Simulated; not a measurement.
## TiSe2 (model structure): what the settings do to the optical spectrum

How far do the settings move the optical read-outs of TiSe2 (model structure)? The structure is a model built here, which may or may not match a known phase.

Method: DFT, PBE, plane-wave PAW, default files, scalar-relativistic, independent-particle optical response without local fields.

### 1. The starting structure

The cell holds 3 atoms: 2 Se and 1 Ti. Cell: a = 3.496 Å, b = 3.496 Å, c = 30.123 Å, α = 90.0°, β = 90.0°, γ = 60.0°. All Te replaced by Se in a single layer of TiTe2. Vacuum lies along c. The height across the vacuum is the one that the program set for its solve, not the one typed.

### 2. Relaxation

Spectra hang on bond lengths, so the cell is first brought to its minimum.

This step: DFT, PBE, plane-wave PAW, default files, scalar-relativistic, relaxation.

Contents of input.yaml:

```yaml
crystal:
  lattice:
    - [3.49632385, 0.0, 0.0]
    - [1.74816193, 3.02790528, 0.0]
    - [0.0, 0.0, 19.4153488]
  atoms:
    - { symbol: Se, position: [0.0, 0.0, 0.58141877] }
    - { symbol: Se, position: [0.66666667, 0.66666667, 0.41858123] }
    - { symbol: Ti, position: [0.33333333, 0.33333333, 0.5] }
  periodic: [true, true, false]
kpoints:
  mp_grid: { grid: [9, 9, 1] }
scf:
  occupations: { method: fermi_dirac, width: 0.05 }
hamiltonian:
  xc: pbe
  pseudopotentials: { kind: paw }
output:
  forces: true
  stress: true
relax:
  f_tol: 0.02
  max_steps: 50
  cell: {}
```

Started as:

```bash
$ dft run input.yaml --threads 4 --pin off --max-ram 8192MiB --backend cpu --events-out ev --progress --plain --runs-dir out
```

Numbers of over 12 decimals in the logs are rounded to 6 here.

Output:

```text
[...]
F+E_penalty+E_count = -13441.19418702 eV   max|allowed force component| = 4.824e-4 eV/Å   (the final SCF, on the basis selected at the relaxed cell)
  cell:  # Å, volume = 326.9565 Å³
    - [3.540217, -2.9229919968057497e-9, 0]
    - [1.770109, 3.065918, 0]
    - [0, 0, 30.123095]
  atoms:
    - { symbol: Se, position: [-6.092722341119079e-19, 6.092722341119072e-19, 0.373641] }
    - { symbol: Se, position: [0.666667, 0.666667, 0.270893] }
    - { symbol: Ti, position: [0.333333, 0.333333, 0.322267] }
[key lines of the parts left out:]
SCF converged after 8 iterations
Free energy (F): -13441.194187 eV
Fermi energy:    -5.377731 eV
P = ½ c Tr σ = 0.0209 N/m
```

The job ended after 9.6 s (4 threads of AMD EPYC 7R13 (Zen 3), shared host; peak memory 0.75 GiB; 30 s of CPU time).

With the open boundary the program solves in a cell lengthened to 30.1 Å along the normal; volumes below are of that cell.

Step by step:

| step | energy less that of the first step (eV) | largest force component (eV/Å) | volume (Å³) |
| --- | --- | --- | --- |
| 1 | 0.0000 | 0.1484 | 318.90 |
| 2 | -0.0078 | 0.1796 | 326.92 |
| 3 | -0.0105 | 0.0306 | 325.92 |
| 4 | -0.0108 | 0.0005 | 326.96 |
| 5* | -0.0109 | 0.0005 | 326.96 |

Relaxation steps marked * repeat the geometry before them on a plane-wave basis chosen anew for their cell, so energy and pressure can jump there.

Forces are held to the 12 operations that the run works with; a distortion that breaks them can't arise in this run.

| cell as run | before | after | change |
| --- | --- | --- | --- |
| a (Å) | 3.496 | 3.540 | +1.3 % |
| b (Å) | 3.496 | 3.540 | +1.3 % |

The atoms that moved most (Å, along periodic axes as changes of fractional coordinates times the final cell, across vacuum about the mean position):

```csv
atom,dx,dy,dz,length
Se1,0.000,0.000,-0.033,0.033
Se2,0.000,0.000,0.033,0.033
```

The relaxed structure:

```xyz
3
Lattice="3.5402 0.0000 0.0000 1.7701 3.0659 0.0000 0.0000 0.0000 30.1231" Properties=species:S:1:pos:R:3
Se    0.0000    0.0000   11.2552
Se    3.5402    2.0439    8.1601
Ti    1.7701    1.0220    9.7077
```

The relaxation ends with a largest force component of 4.8e-4 eV/Å.

### 3. Spectrum

With the density converged, the vertical transitions are summed over the zone.

This step: DFT, PBE, plane-wave PAW, default files, scalar-relativistic, independent-particle optical response without local fields.

Contents of input.yaml:

```yaml
crystal:
  lattice:
    - [3.540217063, -2.9e-09, 0.0]
    - [1.770108534, 3.06591791, 0.0]
    - [0.0, 0.0, 18.1]
  atoms:
    - { symbol: Se, position: [0.0, 0.0, 0.5854994763] }
    - { symbol: Se, position: [0.6666666667, 0.6666666667, 0.4145005237] }
    - { symbol: Ti, position: [0.3333333333, 0.3333333333, 0.5] }
kpoints:
  mp_grid: { grid: [11, 11, 1] }
scf:
  occupations: { method: fermi_dirac, width: 0.1 }
hamiltonian:
  xc: pbe
  pseudopotentials: { kind: paw }
output:
  optics:
    e_range: [0, 12]
    de: 0.05
    sigma: 0.1
    drude_damping: 0.03
    nscf_kmesh: { grid: [21, 21, 1] }
    bands: { spectra_wanted_up_to: 12 }
```

Output:

```text
[...]
Crystal: 3 atoms, lattice volume = 196.458 Å³
Basis set: ecut = 420 eV, 3775 PW (Γ)
Bands: 27, of which v1, the nominal top of the filled ones, is band 22 counted from 1 (21 counted from 0)
[...]
k-points: 16 of 121
[...]
SCF 1 converged in 9 iterations: F = -13441.202684 eV  dr2 = 2.11e-12
[...]
SCF converged after 9 iterations
Free energy (F): -13441.202684 eV
[...]
Fermi energy:    -0.443631 eV
[...]
(head of the table of spectra)
# intraband_term = drude
# n_periodic_directions = 2
# eps1_interband_at_0(xx yy zz xy xz yz) = 21.797224 21.797224 3.816068 0.000000 0.000000 0.000000
# eps1_interband_at_0_completed(xx yy zz) = 21.817273 21.817273 3.835264
# k_sum = mesh_cells
# eps2_relative_error = 0.0033
# drude_weight_relative_error = 0.0113
# eps1_interband_at_0_relative_error = 0.0045
# f_sum_interband_n_eff(xx yy zz) = 18.678605 18.678605 19.139725
# f_sum_interband_n_eff_momentum_only(xx yy zz) = 16.569997 16.569997 17.012599
# fermi_ev = -0.427256
# fermi_mp_grid = 21 21 1
# fermi_mp_shift = 0 0 0
# occupation_method = fermi_dirac
# smearing_width_ev = 1e-1
# drude_damping_ev = 3e-2
# drude_plasma_energy_squared_ev2(xx yy zz xy xz yz) = 2.734835 2.734835 0.000000 0.000000 0.000000 0.000000
# drude_plasma_energy_ev(xx yy zz) = 1.653734 1.653734 0.000000
# f_sum_intraband_n_eff(xx yy zz) = 0.389660 0.389660 0.000000
# f_sum_n_eff(xx yy zz) = 19.068265 19.068265 19.139725 of n_electrons = 44.000000
```

The job ended after 44 s (4 threads; peak memory 1.6 GiB; 2.7 min of CPU time).

Numbers from this step:

```
strongest absorbance peak                           : 1.175 eV
peak absorbance                                     : 18.43 %
bands summed                                        : 60
spectra valid up to                                 : 18.41 eV
program's estimate of the k-sum error in Im epsilon : 0.33 %
electrons in the f-sum                              : 19.07
```

The absorbance of the free sheet, E ∥ x or y has structure finer than the step of the table below, so its rows give means over 0.5 eV, whole bins alone (the curve runs from 0.3 to 12 eV). Peaks (eV: height): 1.20: 18.2, 3.60: 17.6, 4.70: 13.2, 5.30: 10.1, 7.45: 8.48, 9.50: 15.8, 11.85: 10.8.

Table of absorbance of the free sheet, E ∥ x or y by photon energy; means over each step:

| photon energy (eV) | absorbance of the free sheet, E ∥ x or y (%) |
| --- | --- |
| 1.0 | 10.2 |
| 1.5 | 7.26 |
| 2.0 | 3.13 |
| 2.5 | 5.49 |
| 3.0 | 6.18 |
| 3.5 | 14.1 |
| 4.0 | 12.0 |
| 4.5 | 12.2 |
| 5.0 | 9.29 |
| 5.5 | 6.99 |
| 6.0 | 4.22 |
| 6.5 | 2.84 |
| 7.0 | 4.26 |
| 7.5 | 7.55 |
| 8.0 | 8.48 |
| 8.5 | 9.80 |
| 9.0 | 12.1 |
| 9.5 | 14.2 |
| 10.0 | 12.9 |
| 10.5 | 10.9 |
| 11.0 | 9.82 |
| 11.5 | 8.43 |

### 4. Line width, 0.2 eV

Only the lines' width or shape changes, not the transitions.

input.yaml: that of step 3 with these lines changed.

```diff
@@ -20,3 +20,3 @@
     de: 0.05
-    sigma: 0.1
+    sigma: 0.2
     drude_damping: 0.03
```

Output:

```text
[...]
Crystal: 3 atoms, lattice volume = 196.458 Å³
Basis set: ecut = 420 eV, 3775 PW (Γ)
Bands: 27, of which v1, the nominal top of the filled ones, is band 22 counted from 1 (21 counted from 0)
[...]
k-points: 16 of 121
[...]
SCF 1 converged in 9 iterations: F = -13441.202684 eV  dr2 = 2.11e-12
[...]
SCF converged after 9 iterations
Free energy (F): -13441.202684 eV
[...]
Fermi energy:    -0.443631 eV
[...]
(head of the table of spectra)
# intraband_term = drude
# n_periodic_directions = 2
[...]
# eps1_interband_at_0_completed(xx yy zz) = 18.439814 18.439814 3.839950
# k_sum = mesh_cells
# eps2_relative_error = 0.0013
# drude_weight_relative_error = 0.0113
# eps1_interband_at_0_relative_error = 0.0042
# f_sum_interband_n_eff(xx yy zz) = 18.737159 18.737159 19.184734
# f_sum_interband_n_eff_momentum_only(xx yy zz) = 16.604013 16.604013 17.044814
# fermi_ev = -0.427259
# fermi_mp_grid = 21 21 1
# fermi_mp_shift = 0 0 0
# occupation_method = fermi_dirac
# smearing_width_ev = 1e-1
# drude_damping_ev = 3e-2
[...]
# drude_plasma_energy_ev(xx yy zz) = 1.653861 1.653861 0.000000
# f_sum_intraband_n_eff(xx yy zz) = 0.389720 0.389720 0.000000
# f_sum_n_eff(xx yy zz) = 19.126879 19.126879 19.184734 of n_electrons = 44.000000
```

The job ended after 46 s (4 threads; peak memory 1.5 GiB; 2.9 min of CPU time).

Read-outs, printed or worked out from the files:

- strongest absorbance peak: 3.617 eV
- peak absorbance: 15.82 %
- bands summed: 61
- spectra valid up to: 18.27 eV
- program's estimate of the k-sum error in Im epsilon: 0.13 %
- electrons in the f-sum: 19.13

The absorbance of the free sheet has structure finer than the step of the table below, so its rows give means over 0.25 eV, whole bins alone (the curve runs from 0.3 to 12 eV). Peaks (eV: height): base run 1.200: 18.2, 3.600: 17.6, 4.700: 13.2, 5.300: 10.1, 7.450: 8.48, 9.500: 15.8, 11.850: 10.8; line width, 0.2 eV 1.200: 14.5, 3.600: 15.8, 9.550: 14.7.

The runs together. Table of absorbance of the free sheet by photon energy; means over each step:

| photon energy (eV) | base run (%) | line width, 0.2 eV (%) |
| --- | --- | --- |
| 0.50 | 1.75 | 2.10 |
| 0.75 | 3.70 | 3.90 |
| 1.00 | 9.57 | 9.73 |
| 1.25 | 14.8 | 13.4 |
| 1.50 | 6.37 | 7.52 |
| 1.75 | 3.77 | 4.07 |
| 2.00 | 2.99 | 3.16 |
| 2.25 | 3.49 | 3.81 |
| 2.50 | 6.11 | 5.63 |
| 2.75 | 5.68 | 5.72 |
| 3.00 | 5.53 | 6.04 |
| 3.25 | 8.87 | 9.27 |
| 3.50 | 15.3 | 14.4 |
| 3.75 | 14.7 | 14.6 |
| 4.00 | 11.4 | 11.9 |
| 4.25 | 11.7 | 11.7 |
| 4.50 | 12.0 | 12.0 |
| 4.75 | 12.1 | 11.6 |
| 5.00 | 8.68 | 9.24 |
| 5.25 | 9.12 | 8.64 |
| 5.50 | 6.61 | 6.87 |
| 5.75 | 4.73 | 4.89 |
| 6.00 | 3.88 | 4.12 |
| 6.25 | 4.28 | 3.88 |
| 6.50 | 2.42 | 2.77 |
| 6.75 | 2.90 | 2.97 |
| 7.00 | 4.13 | 4.26 |
| 7.25 | 6.64 | 6.52 |
| 7.50 | 8.04 | 7.64 |
| 7.75 | 6.43 | 7.07 |
| 8.00 | 8.96 | 8.63 |
| 8.25 | 9.56 | 9.48 |
| 8.50 | 9.53 | 9.76 |
| 8.75 | 11.1 | 11.0 |
| 9.00 | 12.3 | 12.1 |
| 9.25 | 12.4 | 12.9 |
| 9.50 | 15.2 | 14.5 |
| 9.75 | 13.4 | 13.6 |
| 10.00 | 12.7 | 12.9 |
| 10.25 | 13.0 | 12.6 |
| 10.50 | 10.7 | 10.9 |
| 10.75 | 9.84 | 9.95 |
| 11.00 | 9.84 | 9.81 |
| 11.25 | 9.50 | 9.37 |
| 11.50 | 8.02 | 8.39 |
| 11.75 | 9.40 | 9.31 |

The strongest peak, at 1.18 eV before, now lies at 3.62 eV (another peak of like height takes the lead), at about the same cost.

### 5. What came out

```
strongest absorbance peak : 1.18 eV
peak absorbance           : 18.4 %
```

In words: In the base run the highest peak of the absorbance, the carriers’ rise at the lowest energies apart, is 18.4 % of normally incident light, at 1.18 eV (E ∥ x, up to 12 eV). The carriers' damping of 0.03 eV is typed, not computed; it shapes the response at the lowest energies. The run has no spin polarisation; magnetic order or correlation, untested here, could change the spectrum. In the base run the cell is 18.1 Å high, and the in-plane polarisability is (ε − 1) times that height over 4π; a run in another cell uses its own height. The Fermi-Dirac width of 0.1 eV acts as an electron temperature of 1200 K in the carriers' term.

[Logs are printed without paths, hosts, clocks, repeated set-up lines and the standing remarks that a program may print on its own settings, such as how far it seeks lower states.]

[Hosts, paths, dates, database ids (printed as entryN), source tags and the programs' standing remarks are cut or masked in the printed files.]
